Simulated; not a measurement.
# Cu_i (void) (+2) in a 54-atom cell of LiF (Fm-3m), part 2 of 2

Wanted: the geometry of Cu_i (void) at charge +2 in LiF (Fm-3m), and the states that it brings. We take a cell of 54 host atoms with 1 Cu put in.

Plane-wave PAW DFT, PBEsol; relaxation and single points of a defect supercell at fixed charge in a uniform background.

So far: Starting point; Relaxing the atoms, PBEsol.

## (3) Levels and charges at this geometry

Level of this step: plane-wave PAW DFT, PBEsol; single point of a charged defect supercell on the structure relaxed with PBEsol; PAW set soft_1.

Defect states can disperse in a cell of this size, so the energy is taken again at a 2×2×2 shifted mesh, on the relaxed structure. This run also reports how far each state near the gap is spread, and the spin density at the nuclei.

The sampling is now a 2×2×2 shifted mesh.

Contents of qp2_M1.point/input.yaml:

```yaml
crystal:
  checkpoint: "../qp2_M1.relax_smeared.run"
  host: checkpoint
total_charge: 2
basis:
  ecutwfc: 420
  xc_grid: 2
hamiltonian:
  xc: pbesol
  pseudopotentials: { kind: paw, paw: { folder: soft_1 }, xc_functional: pbe }
kpoints:
  mp_grid: { grid: [2, 2, 2], shift: [0.5, 0.5, 0.5] }
magnetization:
  spin_polarized: true
  initial_magnetization: 1
  spin_locking: { lock_magnetization: hard }
scf:
  occupations: { method: fermi_dirac, width: 0.01 }
  max_iter: 80
output:
  forces: true
  eigenvalues: true
  charged_corrections:
    epsilon: 2.09
    static_epsilon: 9.46
    defect_position: [0.083333, 0.75, 0.75]
  eigenstates: { localisation: true }
  populations: true
  efg: {}
  band_densities: [{ bands: [v1, v1] }, { bands: [c1, c1] }]
  write_density: true
  write_potential: true
  volumetric_format: npy
checkpoint:
  read: "../qp2_M1.relax_smeared.run"
  write: "../qp2_M1.point.run"
  compress: false
  write_wavefunctions: false
  write_every: 100000
```

Started as:

```sh
$ dft run input.yaml --threads 4 --pin off --max-ram 7536MiB --backend cpu --events-out ev --progress --plain --runs-dir out
```

Numbers of over 12 decimals in the logs are rounded to 6 here.

The log of the run:

```text
[...]
Warning: at least one further symmetry operation maps every atom of the structure, as the run holds it, onto an atom to within 2.52e-5 (fractional), and is not used: no operation is sought that the atoms, as the run holds them, miss by more than 2.00e-5, [...]
crystal.checkpoint: the structure is that of <dir>, a `relax` run, at its step 20: its result, under pbesol at a charge of 2 e; 55 atoms read, 0 with a starting moment; crystal.structure_sha256 for this input is
[...]
Crystal: 55 atoms, lattice volume = 434.138 Å³
Basis set: ecut = 420 eV, 8441 PW (Γ), exchange–correlation on 120×120×120 points (8 copies of the dense FFT grid, shifted against one another)
Bands: 199, of which v1, the nominal top of the filled ones, is band 144 counted from 1 (143 counted from 0)
Symmetry: 1 space group operations
[...]
k-points: 4 of 8 (time reversal used)
[...]
Stability of the state it starts from, as read at its close in the collinear treatment: not read negative (Ritz values of 1 − χ₀K, real part plus size of imaginary part, from 1.1 to 1.2, by its mixing steps under no symmetry); [...]
Starting moments: Σ|m| = 1 μB on 55 of 55 sites; this step starts from the density that it was given
[...]
iter 1 solved again at ethr=2.15e-6 eV; its pass at ethr=3.10e-3 eV (dr2=6.16e-3 eV) is discarded
[...]
SCF iter   8: F=-33770.812350 eV  HF=-33770.812350 eV  |F-HF|=8.38e-9  |Δ(HF+E_count)|=   4.32e-8  Δρ=1.64e-6 (↑1.32e-6 ↓1.64e-6)  dr2=2.34e-8  dr2_m=6.93e-10  M=1.000 μB ∫|m|=1.079 μB  ethr=2.56e-11  ⟨swp⟩=6.1  Hψ=6837  notcnv=0
SCF 1 converged in 8 iterations: F = -33770.812350 eV  dr2 = 2.34e-8
[...]
SCF converged after 8 iterations
[...]
Magnetization: 1.0000 μB (144.0000 up, 143.0000 down)
Absolute magnetization: 1.0683 μB (∫|ρ↑−ρ↓|, with the PAW one-centre terms)
[...]
Per-site moments (μB) at R_I (Å): [(4.969938872060541e-6, 0.797593), (0.000609198, 0.802165), (-0.000188869, 0.773988), [... 52 left out ...]
Free energy (F): -33770.812350 eV
[...]
Internal energy: -33770.812350 eV  (E = F + TS)
E sigma→0 (E₀):  -33770.812350 eV
Fermi energy:    3.373711 (↑ 6.146578, ↓ 3.373102) eV
[...]
--- Forces (eV/Å), atoms counted from 1 ---
  atom   1  Li    -0.00297812    -0.00412898     0.00314768
  atom   2  F     -0.00435725     0.01022301     0.00039095
  [... 2 atoms left out ...]
  atom   5  Li    -0.00742516    -0.01055577    -0.00740931
  [... 6 atoms left out ...]
  atom  12  F     -0.01663130     0.04153587    -0.01662526
  atom  13  Li    -0.01025817    -0.00478232     0.00400114
  [... 2 atoms left out ...]
  atom  16  F     -0.07664657    -0.00005843     0.07655728
  atom  17  Li     0.00853005     0.01039969     0.00847177
  atom  18  F      0.00998575     0.02763488     0.00987469
  [... 16 atoms left out ...]
  atom  35  Li     0.00394445    -0.00457174    -0.01021202
  [... 4 atoms left out ...]
  atom  40  F      0.01488947    -0.03795373     0.01470520
  [... 13 atoms left out ...]
  atom  54  F      0.07612853    -0.00016466    -0.07618237
  atom  55  Cu     0.00136438    -0.00435201     0.00074790
  max |Σ_I F_I| component: 6.44e-7 eV/Å
--- PAW observables at the nuclei: V_zz in 10²¹ V/m², potentials from the cell's mean, atoms counted from 1 ---
  [... 8 lines on atoms farther from the defect left out ...]
  atom   5  Li V_zz =    +0.401702   η = 0.4540   by run symmetry: allowed
            electrostatic potential = -167.160376 V   contact ρ = 93.340402 e/Å³   contact ρ_s (e/Å³): all electrons -0.005189, valence -0.005182
  [... 12 lines on atoms farther from the defect left out ...]
  atom  12  F  V_zz =    +8.723590   η = 0.1203   by run symmetry: allowed
[...]
atom  13  Li V_zz =    +0.081842   η = 0.1403   by run symmetry: allowed
[...]
atom  16  F  V_zz =    +9.961005   η = 0.1056   by run symmetry: allowed
[...]
atom  17  Li V_zz =    +0.401714   η = 0.4548   by run symmetry: allowed
[...]
atom  18  F  V_zz =    +2.576317   η = 0.1303   by run symmetry: allowed
[...]
atom  35  Li V_zz =    +0.081838   η = 0.1401   by run symmetry: allowed
[...]
atom  40  F  V_zz =    +8.717268   η = 0.1200   by run symmetry: allowed
[...]
atom  54  F  V_zz =    +9.960857   η = 0.1056   by run symmetry: allowed
[...]
atom  55  Cu V_zz =   -12.423065   η = 0.1949   by run symmetry: allowed
[...]
--- Charged-cell corrections in eV (Makov–Payne, q = +2.000 e, ε = 2.090 of the electrons, 9.460 with the ions) ---
[...]
E_corr1          = +5.256127  (monopole, q²α_M/2εL)
  F Makov-Payne    = n/a  (the rows are of the electrons' constant alone; dft place-levels tells what screens the charge)
[...]
--- Band table (eV; the first three rows and the last of 8) ---
[...]
[... further k-points left out ...]
--- Löwdin populations: 55 sites ---
  site symbol       q [e]    m [muB]
     0     Li      2.2142    -0.0000
     1      F      7.7134     0.0006
  [... 2 atoms left out ...]
     4     Li      2.2280    -0.0003
  [... 6 atoms left out ...]
    11      F      7.6218     0.0850
    12     Li      2.2211    -0.0003
  [... 2 atoms left out ...]
    15      F      7.5947     0.0968
    16     Li      2.2280    -0.0003
    17      F      7.6898     0.0056
  [... 16 atoms left out ...]
    34     Li      2.2211    -0.0003
  [... 4 atoms left out ...]
    39      F      7.6219     0.0849
  [... 13 atoms left out ...]
    53      F      7.5947     0.0968
    54     Cu     17.7484     0.6061
  spilling = 0.005648 (of n_electrons = 287.000000)
--- Band densities, each state counted as filled ---
  window                                       electrons  max residual (eV)  cut levels
  bands: [v1, v1]                    1.000000 + 1.000000             3.5e-4           0
  bands: [c1, c1]                    1.000000 + 1.000000             1.7e-4           0
```

Elapsed: 54 s, on 4 threads of Arm Neoverse V2, shared host; peak memory 2.1 GiB; 3.4 min of CPU time.

Under PBEsol at a 2×2×2 shifted mesh the largest force component on this structure is 0.08 eV/Å.

From eigenstates.tsv, first k-point; energies on the run's zero. The participation number counts the atoms that a state is spread over, of 55; bands count from 0.

| spin | band | energy (eV) | occupation | participation | largest share on | share |
| --- | --- | --- | --- | --- | --- | --- |
| down | 137 | 1.532 | 1.00 | 9.8 | F32 | 0.25 |
| down | 138 | 1.605 | 1.00 | 7.2 | F32 | 0.33 |
| down | 139 | 1.844 | 1.00 | 1.7 | Cu55 | 0.76 |
| down | 140 | 1.961 | 1.00 | 2.3 | Cu55 | 0.64 |
| down | 141 | 2.150 | 1.00 | 2.0 | Cu55 | 0.70 |
| down | 142 | 2.774 | 1.00 | 1.9 | Cu55 | 0.70 |
| down | 143 | 3.969 | 0.00 | 2.2 | Cu55 | 0.66 |
| down | 144 | 9.621 | 0.00 | 13.0 | Cu55 | 0.22 |
| down | 145 | 11.358 | 0.00 | 28.5 | Cu55 | 0.10 |
| down | 146 | 11.654 | 0.00 | 30.1 | F12 | 0.07 |
| down | 147 | 11.713 | 0.00 | 38.7 | Cu55 | 0.08 |
| up | 138 | 1.529 | 1.00 | 11.5 | F32 | 0.22 |
| up | 139 | 1.581 | 1.00 | 9.0 | F32 | 0.28 |
| up | 140 | 1.680 | 1.00 | 3.6 | Cu55 | 0.51 |
| up | 141 | 1.803 | 1.00 | 2.8 | Cu55 | 0.57 |
| up | 142 | 2.362 | 1.00 | 2.3 | Cu55 | 0.64 |
| up | 143 | 2.626 | 1.00 | 3.1 | Cu55 | 0.54 |
| up | 144 | 9.518 | 0.00 | 12.3 | Cu55 | 0.23 |
| up | 145 | 11.343 | 0.00 | 29.8 | Cu55 | 0.10 |
| up | 146 | 11.632 | 0.00 | 29.7 | F12 | 0.07 |
| up | 147 | 11.690 | 0.00 | 38.3 | Cu55 | 0.08 |
| up | 148 | 12.076 | 0.00 | 43.9 | Cu55 | 0.05 |

Under PBEsol at the first k-point of a 2×2×2 shifted mesh, the highest filled state is spin down, spread over 2 of 55 atoms, and the lowest empty one, 1.19 eV above it, is spin down, spread over 2 of 55 atoms.

Valence electrons by atom (Löwdin), nearest atoms first, with the excess over far atoms of the same element, which can also hold differences between inequivalent host sites (the log counts sites from 0):

| atom | distance from the centre (Å) | electrons | excess |
| --- | --- | --- | --- |
| Cu55 | 0.98 | 17.748 | - |
| F12 | 1.37 | 7.622 | -0.092 |
| F18 | 1.64 | 7.690 | -0.024 |
| Li13 | 1.93 | 2.221 | 0.007 |
| Li35 | 1.94 | 2.221 | 0.007 |
| F54 | 2.03 | 7.595 | -0.119 |
| F16 | 2.05 | 7.595 | -0.119 |
| Li5 | 2.30 | 2.228 | 0.014 |

The largest moments in the atoms' spheres: Cu55 0.65, F12 0.07, F40 0.07, F16 0.07, F54 0.07, F32 0.01 μB.

Contact couplings A = (2/3) μ0 ge μB gN μN ρs / (2S h), for each element's most abundant magnetic isotope:

| atom | isotope | distance from the centre (Å) | contact spin density (e/Å³) | A (MHz) |
| --- | --- | --- | --- | --- |
| F12 | 19F | 1.37 | 0.309 | 192.8 |
| F40 | 19F | 2.81 | 0.309 | 192.6 |
| F16 | 19F | 2.05 | 0.233 | 145.4 |
| F54 | 19F | 2.03 | 0.233 | 145.4 |
| Cu55 | 63Cu | 0.98 | -0.597 | -105.0 |
| F32 | 19F | 4.35 | 0.0333 | 20.8 |
| Li5 | 7Li | 2.30 | -0.00519 | -1.3 |
| Li17 | 7Li | 2.43 | -0.00519 | -1.3 |
| F6 | 19F | 4.33 | 0.00191 | 1.2 |
| F46 | 19F | 5.12 | 0.00191 | 1.2 |

Spin density in the bc plane at fractional x = 0.083, through the centre, with atoms of F within 0.45 Å of it.

Values in e/Å³, 13 rows by 16 columns, each cell a mean:
```
0.00 0.00 0.00 0.00 0.00 0.00 0.00 0.00 0.00 0.00 0.00 0.00 0.00 0.00 0.00 0.00
0.00 0.00 0.00 0.00 0.00 0.00 0.00 0.00 0.01 0.01 0.00 0.00 0.00 0.00 0.00 0.00
0.00 0.00 0.00 0.00 0.00 0.00 0.00 0.00 0.00 0.10 0.03 0.00 0.00 0.00 0.00 0.00
0.00 0.00 0.00 0.00 0.00 0.00 0.00 0.00 0.00 0.01 0.01 0.03 0.07 0.00 0.00 0.00
0.00 0.00 0.00 0.00 0.00 0.00 0.00 0.00 0.00 0.00 0.00 0.01 0.08 0.16 0.00 0.00
0.00 0.00 0.00 0.00 0.00 0.00 0.00 0.00 0.00 0.00 0.00 0.00 0.01 0.13 0.02 0.00
0.00 0.00 0.00 0.00 0.00 0.00 0.00 0.00 0.00 0.00 0.00 0.00 0.00 0.00 0.00 0.00
0.00 0.00 0.00 0.00 0.00 0.00 0.00 0.00 0.00 0.00 0.00 0.00 0.00 0.00 0.00 0.00
0.00 0.00 0.00 0.00 0.00 0.00 0.00 0.00 0.00 0.00 0.00 0.00 0.00 0.00 0.00 0.00
0.00 0.00 0.00 0.00 0.00 0.00 0.00 0.00 0.00 0.00 0.00 0.00 0.00 0.00 0.00 0.00
0.00 0.00 0.00 0.00 0.00 0.00 0.00 0.00 0.00 0.00 0.00 0.00 0.00 0.00 0.00 0.00
0.00 0.00 0.00 0.00 0.00 0.00 0.00 0.00 0.00 0.00 0.00 0.00 0.00 0.00 0.00 0.00
0.00 0.00 0.00 0.00 0.00 0.00 0.00 0.00 0.00 0.00 0.00 0.00 0.00 0.00 0.00 0.00
```
Columns run along b (8.5 Å), rows up along c (8.5 Å). Atoms in or near the plane, at fractional coordinates: F at (0.56, 0.80).

Electrostatic potential energy in the bc plane at fractional x = 0.083, through the centre, with atoms of F within 0.45 Å of it. With pseudopotentials it is smooth inside the atoms' cores, unlike the true potential.

Ten even steps from '0' (-20 eV) to '9' (8 eV), each cell a mean:
```
589999756899997678999975
789879877899999888988987
899624898898537999951489
999820699998100799960059
999974699999400289984139
889998899999830177788778
567898778998886674136887
325888557898768873001687
523788635788756885000377
866788865788866787300278
988867988897678888853478
999975899998568999987789
999998999999879999999889
999999999999999999999989
999998778999987899999888
799998536899985479999854
379998523799985248999851
268989854689897447988873
578735887896369878963687
889832799998328999983289
999985799999758999997689
999998999999988999999889
999998889999987799999877
799998667999986679999865
```
Columns run along b (8.5 Å; values clipped at the 3rd and 97th percentile), rows up along c (8.5 Å). Atoms in or near the plane, at fractional coordinates: F at (0.56, 0.80).

Valence density in the bc plane at fractional x = 0.083, through the centre, with atoms of F within 0.45 Å of it. It is the smooth field of the valence electrons, not physical close to the nuclei.

Values in e/Å³, 13 rows by 16 columns, each cell a mean:
```
0.1 0.2 0.5 0.3 0.2 0.1 0.1 0.1 0.2 0.1 0.1 0.1 0.3 0.4 0.2 0.2
0.1 0.2 1.2 1.9 0.6 0.1 0.1 0.4 2.1 2.0 0.3 0.1 0.5 2.1 1.7 0.3
0.1 0.1 0.4 1.2 0.8 0.2 0.1 0.2 2.4 5.4 1.6 0.3 0.2 1.1 1.9 0.7
0.3 0.1 0.1 0.1 0.2 0.1 0.1 0.1 0.3 1.0 0.9 0.6 1.1 0.7 0.3 0.3
0.5 0.7 0.2 0.1 0.3 0.3 0.1 0.2 0.2 0.2 0.2 0.4 2.7 3.2 0.6 0.1
0.1 0.2 0.6 0.7 0.3 0.1 0.2 0.6 0.8 0.3 0.1 0.1 0.5 1.2 0.6 0.2
0.1 0.1 0.3 0.9 0.5 0.1 0.1 0.4 1.0 0.6 0.1 0.1 0.1 0.4 0.4 0.2
0.1 0.0 0.1 0.2 0.2 0.1 0.1 0.1 0.2 0.3 0.1 0.1 0.0 0.1 0.2 0.1
0.2 0.1 0.1 0.1 0.4 0.5 0.1 0.1 0.1 0.2 0.4 0.1 0.1 0.1 0.1 0.5
0.6 0.2 0.6 0.6 0.3 0.4 0.2 0.5 0.7 0.3 0.4 0.2 0.4 0.8 0.4 0.5
0.1 0.2 0.9 1.8 0.7 0.1 0.1 0.6 1.7 1.0 0.2 0.1 0.3 1.5 1.4 0.3
0.1 0.1 0.2 0.6 0.5 0.2 0.1 0.1 0.5 0.6 0.2 0.1 0.1 0.3 0.6 0.3
0.1 0.1 0.1 0.1 0.2 0.1 0.0 0.0 0.1 0.1 0.2 0.1 0.1 0.1 0.1 0.2
```
Columns run along b (8.5 Å), rows up along c (8.5 Å). Atoms in or near the plane, at fractional coordinates: F at (0.56, 0.80).

From the caveats of place-levels on the PBEsol run of this state at a 2×2×2 shifted mesh, each cut to its opening words:

- charge +2 (1 μB): it parts from the run at its places by a charge that spreads by about 1.6 Å along one vector (1.2 Å or more is wide), by its potential at epsilon 2.09, taken [...]
- charge +2 (1 μB): its displacements don't fall off away from the defect: farther atoms stand 0.064 Å off the host's places

## (4) Summary of results

| Quantity | Value |
| --- | --- |
| charge | +2 |
| total moment | 1.00 μB, locked in the input |
| energy gained in the first finished relaxation of this state as set up | 8.12 eV, from the start as set up |
| largest displacement from the places given at the start | 0.98 Å |
| neighbours of Cu55 | F 1.79, F 1.79, F 1.98, F 1.98, Li 2.15, Li 2.15 Å |
| correction by place-levels, image charge and alignment (PBEsol) | 2.21 eV |
| highest filled state at the first k-point | spin down, spread over 2 of 55 atoms |
| lowest empty state at the first k-point | 1.19 eV above it, spin down, spread over 2 of 55 atoms |
| largest moment in an atom's sphere | 0.65 μB on Cu55 |
| largest contact hyperfine coupling | 193 MHz (19F, F12) |

In words: At charge +2 the cell relaxes by 8.12 eV from its start (a figure that depends in part on that start) in its first finished relaxation; after the last one (PBEsol) atoms stand up to 0.98 Å from the places given at the start; at the first k-point the highest filled state is spread over 2 of 55 atoms and the lowest empty one lies 1.19 eV above it. place-levels (PBEsol) holds charge +2 at 1 μB, and puts (+2/+1) at 1.74 eV above the valence top, with a gap of 9.06 eV. The energy fell by 8.123 eV from the randomly displaced start; against the sites as typed, Cu55 ends farthest off, by 0.98 Å, once the mean shift is taken out. Cu55 ends 0.98 Å from where it was put, so the defect's name tells the start alone. Against a neutral run at the same places, place-levels reads the difference in charge as wide (1.59 Å where it is widest against the cell, wide from 1.20 Å); the carrier so read can be that of either run. Fixed occupations did not converge here, and a width of 0.01 eV did. Limits: the images are only 8.5 Å apart; PBEsol makes the gap too small and tends to spread out bound carriers.

[Logs are printed without paths, hosts, clocks, repeated set-up lines and the standing remarks that a program may print on its own settings, such as how far it seeks lower states.]

[Hosts, paths, dates, database ids (printed as entryN), source tags and the programs' standing remarks are cut or masked in the printed files.]

[A defect's name tells the site on which it was built; relaxed atoms can leave that site.]

[For some hosts the program warned that the k-mesh of the response run may be too coarse for force constants and the static dielectric constant; such warnings are not shown here.]
